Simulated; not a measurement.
## BP (F-43m): H_i (antibonding, by P), q = 0

Wanted: the geometry of H_i (antibonding, by P) at charge 0 in BP (F-43m), and the states that it brings. We take a cell of 54 host atoms with 1 H put in.

Calculated with an electronic-structure code; plane-wave PAW DFT, r2SCAN; relaxation and single points of a defect supercell.

## (1) The structure

The cell holds 55 atoms: 27 B, 27 P and 1 H. Cell: a = 9.767 Å, b = 9.767 Å, c = 9.767 Å, α = 60.0°, β = 60.0°, γ = 60.0°. It derives from BP (space group F-43m). Nearest the centre at fractional (0.189, 0.523, 0.523): H55 at 0.00 Å, P10 at 1.45 Å, B17 at 2.04 Å, B33 at 2.04 Å, B29 at 2.04 Å, P46 at 2.23 Å, P8 at 2.23 Å, P4 at 2.23 Å.

As a file:

```xyz
55
Lattice="0.0000 6.9066 6.9066 6.9066 0.0000 6.9066 6.9066 6.9066 0.0000" Properties=species:S:1:pos:R:3 pbc="T T T"
B     0.0000    0.0000    0.0000
P     3.4533    3.4533    3.4533
B     2.3022    2.3022    0.0000
P     5.7555    5.7555    3.4533
B     4.6044    4.6044    0.0000
P     8.0577    8.0577    3.4533
B     2.3022    0.0000    2.3022
P     5.7555    3.4533    5.7555
B     4.6044    2.3022    2.3022
P     8.0577    5.7555    5.7555
B     6.9066    4.6044    2.3022
P    10.3599    8.0577    5.7555
B     4.6044    0.0000    4.6044
P     8.0577    3.4533    8.0577
B     6.9066    2.3022    4.6044
P    10.3599    5.7555    8.0577
B     9.2088    4.6044    4.6044
P    12.6621    8.0577    8.0577
B     0.0000    2.3022    2.3022
P     3.4533    5.7555    5.7555
B     2.3022    4.6044    2.3022
P     5.7555    8.0577    5.7555
B     4.6044    6.9066    2.3022
P     8.0577   10.3599    5.7555
B     2.3022    2.3022    4.6044
P     5.7555    5.7555    8.0577
B     4.6044    4.6044    4.6044
P     8.0577    8.0577    8.0577
B     6.9066    6.9066    4.6044
P    10.3599   10.3599    8.0577
B     4.6044    2.3022    6.9066
P     8.0577    5.7555   10.3599
B     6.9066    4.6044    6.9066
P    10.3599    8.0577   10.3599
B     9.2088    6.9066    6.9066
P    12.6621   10.3599   10.3599
B     0.0000    4.6044    4.6044
P     3.4533    8.0577    8.0577
B     2.3022    6.9066    4.6044
P     5.7555   10.3599    8.0577
B     4.6044    9.2088    4.6044
P     8.0577   12.6621    8.0577
B     2.3022    4.6044    6.9066
P     5.7555    8.0577   10.3599
B     4.6044    6.9066    6.9066
P     8.0577   10.3599   10.3599
B     6.9066    9.2088    6.9066
P    10.3599   12.6621   10.3599
B     4.6044    4.6044    9.2088
P     8.0577    8.0577   12.6621
B     6.9066    6.9066    9.2088
P    10.3599   10.3599   12.6621
B     9.2088    9.2088    9.2088
P    12.6621   12.6621   12.6621
H     7.2190    4.9167    4.9167
```

Screening for the image-charge correction: ε∞ = 9.31, ε0 = 9.42, computed on the host (DFPT, PBEsol, on the r2SCAN cell), and a cell off the functional's own equilibrium shifts the ionic part.

The relaxed host is scaled by +1.5 % along all axes; the dielectric constants are those of the unstrained host.

The cell's shortest repeat is 9.8 Å.

The run is spin-polarised, with the moment locked to 1 μB.

## (2) Geometry, r2SCAN

Random displacements of about 0.05 Å break the site symmetry at the start, so that the relaxation can reach a distorted minimum if there is one. Forces are taken on a 2×2×2 shifted mesh. The electron count is odd, so at least one spin is unpaired; this run locks the moment at 1 μB.

File q0_M1.relax/input.yaml:

```yaml
crystal:
  lattice:
    - [0.0, 2.30220819, 2.30220819]
    - [2.30220819, 0.0, 2.30220819]
    - [2.30220819, 2.30220819, 0.0]
  atoms:
    - { symbol: B, position: [0.0, 0.0, 0.0] }
    - { symbol: P, position: [0.75, 0.75, 0.75] }
  supercell: [3, 3, 3]
  defects:
    - { interstitial: { symbol: H, position: [0.189277, 0.522611, 0.522611] } }
basis:
  ecutwfc: 500
  xc_grid: 2
hamiltonian:
  xc: r2scan
  pseudopotentials: { kind: paw, paw: { folder: soft_1 } }
kpoints:
  mp_grid: { grid: [2, 2, 2], shift: [0.5, 0.5, 0.5] }
magnetization:
  spin_polarized: true
  initial_magnetization: 1
  spin_locking: { lock_magnetization: hard }
scf:
  occupations: { method: fixed }
  max_iter: 80
output:
  forces: true
  charged_corrections: { epsilon: 9.31, static_epsilon: 9.42 }
relax:
  f_tol: 0.02
  max_steps: 80
  random_displacement: { amplitude: 0.05, seed: 9666 }
checkpoint:
  write: "../q0_M1.relax.run"
  compress: false
  write_wavefunctions: true
  write_every: 100000
```

On the command line:

```
> dft run input.yaml --threads 4 --pin off --max-ram 7536MiB --backend cpu --events-out ev --progress --plain --runs-dir out
```

Numbers of over 12 decimals in the logs are rounded to 6 here.

Output:

```text
[... repeated set-up lines and file paths are left out, and long positions are rounded to six places ...]
Warning: This run holds its total moment fixed (magnetization.spin_locking.lock_magnetization: hard) and mixes its density by anderson or broyden (scf.mixing.algorithm, typed or taken by auto). [...]
Engine: dft, aarch64-unknown-linux-gnu
Pseudopotentials: kind: paw
Pseudopotential: B, paw, valence charge 3, recommended cutoff 500 eV (meta_gga), soft_1/B.paw
Pseudopotential: P, paw, valence charge 5, recommended cutoff 500 eV (meta_gga), soft_1/P.paw
Pseudopotential: H, paw, valence charge 1, recommended cutoff 500 eV (meta_gga), soft_1/H.paw
Functional definition: r2SCAN
  parameter k0 = 0.174
  parameter k1 = 0.065
  parameter a1 = 4.9479
  exchange = r2scan_x(k0 = k0, k1 = k1, a1 = a1)
  correlation = r2scan_c
Crystal: 55 atoms, lattice volume = 658.912 Å³
Basis set: ecut = 500 eV, 16625 PW (Γ), exchange–correlation on 144×144×144 points (8 copies of the dense FFT grid, shifted against one another)
Bands: 164, of which v1, the nominal top of the filled ones, is band 109 counted from 1 (108 counted from 0)
Symmetry: 1 space group operations
k-points: 4 of 8 (time reversal used)
Non-local potential: B, projectors of the file, l = 0: 2, l = 1: 2, l = 2: 1
Non-local potential: P, projectors of the file, l = 0: 2, l = 1: 2, l = 2: 1
Non-local potential: H, projectors of the file, l = 0: 2, l = 1: 1
PAW form: soft (Blöchl's): semilocal exchange-correlation on the pseudo side does not see the compensation charge
PAW frozen core: B, regenerated for the run's functional (the file was generated under x = pbe(κ = 0.804, μ = 0.219515), c = pbe(β = 0.066725))
PAW frozen core: P, regenerated for the run's functional (the file was generated under x = pbe(κ = 0.804, μ = 0.219515), c = pbe(β = 0.066725))
PAW one-centre angular grid: B, 302 points (default); XC on 223 of its mesh's 2233 points in the sphere
PAW one-centre angular grid: P, 302 points (default); XC on 160 Gauss nodes
PAW one-centre angular grid: H, 302 points (default); XC on 160 Gauss nodes
Initial density: superposition of atomic densities (chi_scale 0.1, normalization cell)
Starting moments: Σ|m| = 1 μB on 55 of 55 sites
Initial wavefunctions: pseudopotential atomic-orbital guess
Functional: x = r2scan, c = r2scan; τ floored in thin density (d = 2e-4 eV/Å³)
SCF iter   1: F=—  HF=-24769.851791 eV  |F-HF|=—  |Δ(HF+E_count)|=         —  Δρ=4.01e-2 (↑4.01e-2 ↓3.95e-2)  dr2=4.40e1  dr2_τ=1.26e0  dr2_m=8.57e-2  M=1.000 μB ∫|m|=1.005 μB  β_m=1.20  ethr=3.10e-3  ⟨swp⟩=5.8  Hψ=4694  notcnv=0  defer=402
preconditioner: auto → Resta (q_TF=auto, 2.267 Å⁻¹)  ε∞=4.5  [insulator: Δε(μ)=0.346 eV  Ē_g=11.436 eV  n_scr=136 (ndim 8)  ℏωp=21.3 eV  f_vac=0.000  ε∞_Penn≈4.5]
spin=Collinear: Resta preconditioning applied to the charge; magnetization (m = ρ↑ − ρ↓) channel mixes plain (no charge-response kernel on spin).
SCF iter   2: F=—  HF=-24764.295639 eV  |F-HF|=—  |Δ(HF+E_count)|=    5.56e0  Δρ=2.76e-2 (↑2.76e-2 ↓2.74e-2)  dr2=1.99e1  dr2_τ=4.25e-2  dr2_m=3.86e-3  M=1.000 μB ∫|m|=1.116 μB  β_m=1.20  ethr=3.10e-3  ⟨swp⟩=2.5  Hψ=2123  notcnv=0  defer=408  κ⁻¹=1.0e0(r=1)
SCF iter   3: F=—  HF=-24761.667998 eV  |F-HF|=—  |Δ(HF+E_count)|=    2.63e0  Δρ=1.02e-2 (↑1.00e-2 ↓1.02e-2)  dr2=2.44e0  dr2_τ=9.21e-3  dr2_m=3.34e-3  M=1.000 μB ∫|m|=1.227 μB  β_m=1.20  ethr=3.10e-3  ⟨swp⟩=2.5  Hψ=1855  notcnv=0  defer=402  κ⁻¹=6.6e-2(r=2)
SCF iter   4: F=—  HF=-24761.631331 eV  |F-HF|=—  |Δ(HF+E_count)|=   3.67e-2  Δρ=4.86e-3 (↑4.85e-3 ↓4.86e-3)  dr2=6.50e-1  dr2_τ=1.74e-3  dr2_m=5.40e-4  M=1.000 μB ∫|m|=1.189 μB  β_m=1.20  ethr=1.13e-3  ⟨swp⟩=3.5  Hψ=1718  notcnv=0  defer=426  κ⁻¹=8.2e-3(r=3)
SCF iter   5: F=—  HF=-24761.600522 eV  |F-HF|=—  |Δ(HF+E_count)|=   3.08e-2  Δρ=1.03e-3 (↑1.03e-3 ↓1.03e-3)  dr2=1.41e-2  dr2_τ=4.00e-4  dr2_m=1.54e-3  M=1.000 μB ∫|m|=1.135 μB  β_m=1.20  ethr=3.00e-4  ⟨swp⟩=2.5  Hψ=1827  notcnv=0  defer=428  κ⁻¹=2.3e-4(r=4)
SCF iter   6: F=—  HF=-24761.610318 eV  |F-HF|=—  |Δ(HF+E_count)|=   9.80e-3  Δρ=6.63e-4 (↑6.63e-4 ↓6.43e-4)  dr2=5.29e-3  dr2_τ=1.51e-4  dr2_m=6.07e-5  M=1.000 μB ∫|m|=1.163 μB  β_m=1.20  ethr=6.51e-6  ⟨swp⟩=3.5  Hψ=1897  notcnv=0  defer=428  κ⁻¹=1.2e-4(r=5)
SCF iter   7: F=—  HF=-24761.612454 eV  |F-HF|=—  |Δ(HF+E_count)|=   2.14e-3  Δρ=3.61e-4 (↑3.60e-4 ↓3.61e-4)  dr2=1.52e-3  dr2_τ=4.27e-5  dr2_m=4.13e-5  M=1.000 μB ∫|m|=1.167 μB  β_m=1.20  ethr=2.44e-6  ⟨swp⟩=2.5  Hψ=1578  notcnv=0  defer=428  κ⁻¹=4.0e-5(r=6)
SCF iter   8: F=—  HF=-24761.613822 eV  |F-HF|=—  |Δ(HF+E_count)|=   1.37e-3  Δρ=6.23e-5 (↑5.08e-5 ↓6.23e-5)  dr2=8.04e-5  dr2_τ=6.36e-7  dr2_m=2.29e-6  M=1.000 μB ∫|m|=1.162 μB  β_m=1.20  ethr=7.02e-7  ⟨swp⟩=3.0  Hψ=1829  notcnv=0  defer=428  κ⁻¹=2.3e-6(r=7)
SCF iter   9: F=—  HF=-24761.613833 eV  |F-HF|=—  |Δ(HF+E_count)|=   1.13e-5  Δρ=2.66e-5 (↑2.66e-5 ↓2.41e-5)  dr2=1.51e-5  dr2_τ=3.43e-7  dr2_m=1.68e-7  M=1.000 μB ∫|m|=1.160 μB  β_m=1.20  ethr=3.71e-8  ⟨swp⟩=2.1  Hψ=1806  notcnv=0  defer=428  κ⁻¹=1.0e-6(r=8)
SCF iter  10: F=—  HF=-24761.613829 eV  |F-HF|=—  |Δ(HF+E_count)|=   3.89e-6  Δρ=9.38e-6 (↑8.85e-6 ↓9.38e-6)  dr2=1.12e-6  dr2_τ=1.39e-7  dr2_m=8.00e-8  M=1.000 μB ∫|m|=1.160 μB  β_m=1.20  ethr=4.61e-9  ⟨swp⟩=4.4  Hψ=3498  notcnv=0  κ⁻¹=1.4e-7(r=8)
SCF iter  11: F=-24761.613827 eV  HF=-24761.613828 eV  |F-HF|=4.73e-7  |Δ(HF+E_count)|=   1.44e-6  Δρ=4.90e-6 (↑4.90e-6 ↓4.63e-6)  dr2=3.02e-7  dr2_τ=4.53e-8  dr2_m=4.92e-9  M=1.000 μB ∫|m|=1.160 μB  ethr=5.15e-10  ⟨swp⟩=3.1  Hψ=3080  notcnv=0
SCF 1 converged in 11 iterations: F = -24761.613827 eV  dr2 = 3.02e-7
  greatest PAW one-centre occupation: 0.764 electrons in one spin orbital (limit 2), on the P atom at site 7 (counted from 0), in its partial waves of l = 0
relax step   1: F+E_penalty+E_count = -24761.61382708 eV  Δ(F+E_penalty+E_count) = +0.000e0 eV  max|allowed force component| = 1.470e0 eV/Å  Δτ_max = 0.0000 Å  (11 SCF iters, dr2 threshold 1.00e-5 eV, accepted)
[... the SCF cycles and remarks between the steps are left out from here to the last step ...]
relax step   2: F+E_penalty+E_count = -24762.70649810 eV  Δ(F+E_penalty+E_count) = -1.093e0 eV  max|allowed force component| = 7.602e-1 eV/Å  Δτ_max = 0.1212 Å  (7 SCF iters, dr2 threshold 1.00e-4 eV, accepted)
relax step   3: F+E_penalty+E_count = -24763.00009283 eV  Δ(F+E_penalty+E_count) = -2.936e-1 eV  max|allowed force component| = 1.361e-1 eV/Å  Δτ_max = 0.0845 Å  (7 SCF iters, dr2 threshold 3.61e-5 eV, accepted)
relax step   4: F+E_penalty+E_count = -24763.01453585 eV  Δ(F+E_penalty+E_count) = -1.444e-2 eV  max|allowed force component| = 7.126e-2 eV/Å  Δτ_max = 0.1180 Å  (9 SCF iters, dr2 threshold 1.16e-6 eV, accepted)
SCF iter   1: F=—  HF=-24762.997360 eV  |F-HF|=—  |Δ(HF+E_count)|=         —  Δρ=1.61e-3 (↑1.61e-3 ↓9.79e-4)  dr2=1.48e-2  dr2_τ=9.24e-4  dr2_m=6.27e-3  M=1.000 μB ∫|m|=1.178 μB  β_m=1.20  ethr=9.29e-5  ⟨swp⟩=6.4  Hψ=2701  notcnv=0  defer=427
SCF iter   2: F=—  HF=-24763.014812 eV  |F-HF|=—  |Δ(HF+E_count)|=   1.75e-2  Δρ=6.72e-4 (↑6.72e-4 ↓6.43e-4)  dr2=7.90e-3  dr2_τ=1.74e-5  dr2_m=1.03e-4  M=1.000 μB ∫|m|=1.177 μB  β_m=1.20  ethr=6.83e-6  ⟨swp⟩=4.5  Hψ=2377  notcnv=0  defer=427  κ⁻¹=1.0e0(r=1)
SCF iter   3: F=—  HF=-24763.016040 eV  |F-HF|=—  |Δ(HF+E_count)|=   1.23e-3  Δρ=4.31e-4 (↑4.17e-4 ↓4.31e-4)  dr2=3.20e-3  dr2_τ=5.74e-6  dr2_m=9.69e-6  M=1.000 μB ∫|m|=1.177 μB  β_m=1.20  ethr=3.64e-6  ⟨swp⟩=2.9  Hψ=1733  notcnv=0  defer=427  κ⁻¹=1.3e-1(r=2)
SCF iter   4: F=—  HF=-24763.016780 eV  |F-HF|=—  |Δ(HF+E_count)|=   7.40e-4  Δρ=1.45e-4 (↑9.41e-5 ↓1.45e-4)  dr2=2.23e-4  dr2_τ=1.13e-6  dr2_m=1.95e-5  M=1.000 μB ∫|m|=1.178 μB  β_m=1.20  ethr=1.48e-6  ⟨swp⟩=2.4  Hψ=1814  notcnv=0  defer=424  κ⁻¹=1.7e-2(r=3)
SCF iter   5: F=—  HF=-24763.017151 eV  |F-HF|=—  |Δ(HF+E_count)|=   3.71e-4  Δρ=5.26e-5 (↑4.58e-5 ↓5.26e-5)  dr2=5.82e-5  dr2_τ=1.74e-7  dr2_m=7.53e-7  M=1.000 μB ∫|m|=1.178 μB  β_m=1.20  ethr=1.03e-7  ⟨swp⟩=3.0  Hψ=2005  notcnv=0  defer=417  κ⁻¹=3.9e-3(r=4)
SCF iter   6: F=—  HF=-24763.016964 eV  |F-HF|=—  |Δ(HF+E_count)|=   1.88e-4  Δρ=2.38e-5 (↑2.38e-5 ↓1.81e-5)  dr2=9.06e-6  dr2_τ=6.31e-8  dr2_m=3.35e-7  M=1.000 μB ∫|m|=1.177 μB  β_m=1.20  ethr=2.68e-8  ⟨swp⟩=2.5  Hψ=2001  notcnv=0  defer=412  κ⁻¹=8.8e-4(r=5)
SCF iter   7: F=—  HF=-24763.016968 eV  |F-HF|=—  |Δ(HF+E_count)|=   3.94e-6  Δρ=8.79e-6 (↑8.79e-6 ↓8.56e-6)  dr2=1.34e-6  dr2_τ=8.92e-9  dr2_m=3.69e-8  M=1.000 μB ∫|m|=1.177 μB  β_m=1.20  ethr=4.17e-9  ⟨swp⟩=2.4  Hψ=1797  notcnv=0  defer=412  κ⁻¹=8.3e-5(r=6)
SCF iter   8: F=—  HF=-24763.016969 eV  |F-HF|=—  |Δ(HF+E_count)|=   1.19e-6  Δρ=4.46e-6 (↑4.07e-6 ↓4.46e-6)  dr2=2.87e-7  dr2_τ=2.53e-9  dr2_m=8.53e-9  M=1.000 μB ∫|m|=1.177 μB  β_m=1.20  ethr=6.16e-10  ⟨swp⟩=2.5  Hψ=1809  notcnv=0  defer=412  κ⁻¹=2.0e-5(r=7)
SCF iter   9: F=—  HF=-24763.016969 eV  |F-HF|=—  |Δ(HF+E_count)|=   3.06e-7  Δρ=1.71e-6 (↑1.60e-6 ↓1.71e-6)  dr2=3.34e-8  dr2_τ=4.92e-10  dr2_m=2.16e-9  M=1.000 μB ∫|m|=1.177 μB  β_m=1.20  ethr=4.61e-11  ⟨swp⟩=5.4  Hψ=3930  notcnv=0  κ⁻¹=3.2e-6(r=8)
SCF iter  10: F=-24763.016969 eV  HF=-24763.016969 eV  |F-HF|=1.16e-8  |Δ(HF+E_count)|=   5.40e-8  Δρ=8.31e-7 (↑8.12e-7 ↓8.31e-7)  dr2=1.05e-8  dr2_τ=1.05e-10  dr2_m=9.60e-11  M=1.000 μB ∫|m|=1.177 μB  ethr=1.54e-11  ⟨swp⟩=4.0  Hψ=3491  notcnv=0
SCF 5 converged in 10 iterations: F = -24763.016969 eV  dr2 = 1.05e-8
relax step   5: F+E_penalty+E_count = -24763.01696919 eV  Δ(F+E_penalty+E_count) = -2.433e-3 eV  max|allowed force component| = 1.123e-2 eV/Å  Δτ_max = 0.0879 Å  (10 SCF iters, accepted)
NSCF: frozen V_eff on 4 k-points
the band table was solved once a step of the walk had ended and its energy, with any forces and stress, was formed, with the checks that follow a solve (7982 applications of the Hamiltonian). They found nothing against the state; [...]
iter 1 solved again at ethr=4.82e-12 eV; its pass at ethr=3.10e-3 eV (dr2=1.05e-8 eV) is discarded
SCF iter   1: F=—  HF=-24763.016969 eV  |F-HF|=—  |Δ(HF+E_count)|=         —  Δρ=8.31e-7 (↑8.12e-7 ↓8.31e-7)  dr2=1.05e-8  dr2_τ=1.05e-10  dr2_m=9.58e-11  M=1.000 μB ∫|m|=1.177 μB  β_m=1.20  ethr=4.82e-12  ⟨swp⟩=1.0  Hψ=3656  notcnv=0
SCF iter   2: F=-24763.016969 eV  HF=-24763.016969 eV  |F-HF|=6.90e-9  |Δ(HF+E_count)|=   6.26e-9  Δρ=6.22e-7 (↑6.15e-7 ↓6.22e-7)  dr2=5.95e-9  dr2_τ=5.61e-11  dr2_m=6.60e-12  M=1.000 μB ∫|m|=1.177 μB  ethr=4.82e-12  ⟨swp⟩=2.6  Hψ=2283  notcnv=0
SCF 6 converged in 2 iterations: F = -24763.016969 eV  dr2 = 5.95e-9
NSCF: frozen V_eff on 4 k-points
the band table was solved once a step of the walk had ended and its energy, with any forces and stress, was formed, with the checks that follow a solve (4939 applications of the Hamiltonian). They found nothing against the state; [...]
SCF converged after 2 iterations
Stability not checked: this state was not tested for a lower state beside it, because the mixer in use, unlike msr1, does not test its closes by its own steps (another_mixer; see scf.mixing.algorithm and scf.lower_state_search)
Magnetization: 1.0000 μB (109.0000 up, 108.0000 down)
Absolute magnetization: 1.1797 μB (∫|ρ↑−ρ↓|, with the PAW one-centre terms)
Spin contamination: 0.0076 ħ² per cell (⟨S²⟩ above its minimum at these occupations)
Per-site moments (μB) at R_I (Å): [(0.000975441, 0.821673), (0.00148028, 0.820278), (0.00213472, 0.822724), [... 52 left out ...]
Free energy (F): -24763.016969 eV
Harris-Foulkes:  -24763.016969 eV  (|F-HF|=6.90e-9)
Internal energy: -24763.016969 eV  (E = F + TS)
E sigma→0 (E₀):  -24763.016969 eV
Fermi energy:    8.431623 (↑ 8.410308, ↓ 8.431623) eV
--- Per-component energies (eV) ---
  E_band       = 428.798299
  E_kinetic    = 3216.319430
  E_local      = -1714.579782  (includes V_loc(G=0)·N_el)
  E_nonlocal   = 1045.286062
  E_hartree    = 475.988145
  E_xc         = -2730.623100
  E_vxc        = -2929.195534  (∫ρ·V_xc dr)
  E_paw        = -17429.470686  (= ΣΔE_a)
  E_vpaw       = -274.201922  (= ΣTr[D̂ρ^β])
  E_aug_tail   = -0.000062  (compensation charges beyond the density's cutoff)
  E_vtau       = 133.193828  (kinetic-family band-sum trace: ∫τ·v_τ [+ j·A + Jᵃ·Aᵃ] dr)
  E_ewald      = -7622.986296
  E_core_change = -2.950681  (= ΣΔE_core)
  E_smearing   = -0.000000  (= −TS)
  E_closure    = -0.000000  (closes the sum)
  Σ components = -24763.016969   (vs F -24763.016969, Δ=0.00e0)
--- Forces (eV/Å), atoms counted from 1 ---
  atom   1  B      0.00235131     0.00313874     0.00303786
  atom   2  P     -0.00157953    -0.00247707    -0.00264165
  [... 1 atom left out ...]
  atom   4  P     -0.00696737     0.00109190    -0.00746420
  [... 3 atoms left out ...]
  atom   8  P     -0.00644944    -0.00754533     0.00053774
  [... 1 atom left out ...]
  atom  10  P      0.00241531     0.00090927     0.00099688
  atom  11  B      0.00296811     0.00373895     0.00262874
  [... 3 atoms left out ...]
  atom  15  B      0.00336414     0.00219026     0.00403679
  [... 1 atom left out ...]
  atom  17  B     -0.00528701     0.00346719     0.00364233
  [... 11 atoms left out ...]
  atom  29  B      0.00275552    -0.00390762     0.00369432
  [... 3 atoms left out ...]
  atom  33  B      0.00275036     0.00394007    -0.00313541
  [... 12 atoms left out ...]
  atom  46  P      0.00116960    -0.00699376    -0.00721311
  [... 8 atoms left out ...]
  atom  55  H     -0.00110088    -0.00065773    -0.00091550
  max |Σ_I F_I| component: 1.43e-2 eV/Å
--- Band table (eV; the first three rows and the last of 8) ---
  k-point 0 ↑: bands = ["-7.1716", "-6.1855", "-5.6572", "-5.4892", [... 156 left out ...] "15.0012", "15.0012", "15.5618", "16.0449"]
  k-point 1 ↑: bands = ["-6.8464", "-6.5007", "-6.1627", "-5.8699", [... 156 left out ...] "14.9955", "15.0106", "15.0889", "15.1073"]
  [... further k-points left out ...]
--- Relaxed structure (5 steps of the walk, 5 accepted, 0 SCFs on fresh bases) ---
  F+E_penalty+E_count = -24763.01696919 eV   max|allowed force component| = 1.123e-2 eV/Å
  atoms:
    - { symbol: B, position: [-0.000245, 0.001233, 0.000866] }
    - { symbol: P, position: [0.249856, 0.251073, 0.250708] }
    [... 1 atom left out ...]
    - { symbol: P, position: [0.249892, 0.250782, 0.584363] }
    [... 3 atoms left out ...]
    - { symbol: P, position: [0.249894, 0.584727, 0.250414] }
    [... 1 atom left out ...]
    - { symbol: P, position: [0.249190, 0.584017, 0.583655] }
    - { symbol: B, position: [-0.001273, 0.333566, 0.668686] }
    [... 3 atoms left out ...]
    - { symbol: B, position: [-0.001272, 0.669049, 0.333198] }
    [... 1 atom left out ...]
    - { symbol: B, position: [-0.002496, 0.669664, 0.669297] }
    [... 11 atoms left out ...]
    - { symbol: B, position: [0.334815, 0.332346, 0.669290] }
    [... 3 atoms left out ...]
    - { symbol: B, position: [0.334811, 0.669655, 0.331983] }
    [... 12 atoms left out ...]
    - { symbol: P, position: [0.915949, 0.584730, 0.584363] }
    [... 8 atoms left out ...]
    - { symbol: H, position: [0.170661, 0.505678, 0.505250] }
```

Run time: 6.5 min. Hardware: 4 threads of Arm Neoverse V1, shared host; peak memory 3.7 GiB; 25 min of CPU time.

Relaxation path:

```csv
step,energy less that of the first step (eV),largest force component (eV/Å)
1,0.0000,1.4697
2,-1.0927,0.7602
3,-1.3863,0.1361
4,-1.4007,0.0713
5,-1.4031,0.0112
```

The atoms that moved most (Å, from the sites as typed, ahead of the random displacement, the mean shift of all atoms taken out):

```csv
atom,dx,dy,dz,length
H55,-0.247,-0.248,-0.248,0.428
B17,0.029,0.001,0.001,0.029
B29,0.001,0.029,0.001,0.029
B33,0.001,0.001,0.029,0.029
B35,0.009,0.009,0.009,0.016
B11,0.006,0.006,-0.009,0.012
B15,0.006,-0.009,0.006,0.012
B27,-0.009,0.006,0.006,0.012
```

The largest force component ends at 0.0112 eV/Å, within the tolerance of 0.02 eV/Å. The energy fell by 1.40 eV, counted from the randomly displaced start.

Neighbours of H55 at the end:

```csv
atom,distance (Å)
P10,1.876
P46,2.034
P8,2.035
P4,2.035
B17,2.267
B33,2.268
B29,2.269
B15,2.377
B11,2.378
B27,2.378
```

[end of part 1 of 2]

[Logs are printed without paths, hosts, clocks, repeated set-up lines and the standing remarks that a program may print on its own settings, such as how far it seeks lower states.]

[Hosts, paths, dates, database ids (printed as entryN), source tags and the programs' standing remarks are cut or masked in the printed files.]

[A defect's name tells the site on which it was built; relaxed atoms can leave that site.]

[For some hosts the program warned that the k-mesh of the response run may be too coarse for force constants and the static dielectric constant; such warnings are not shown here.]
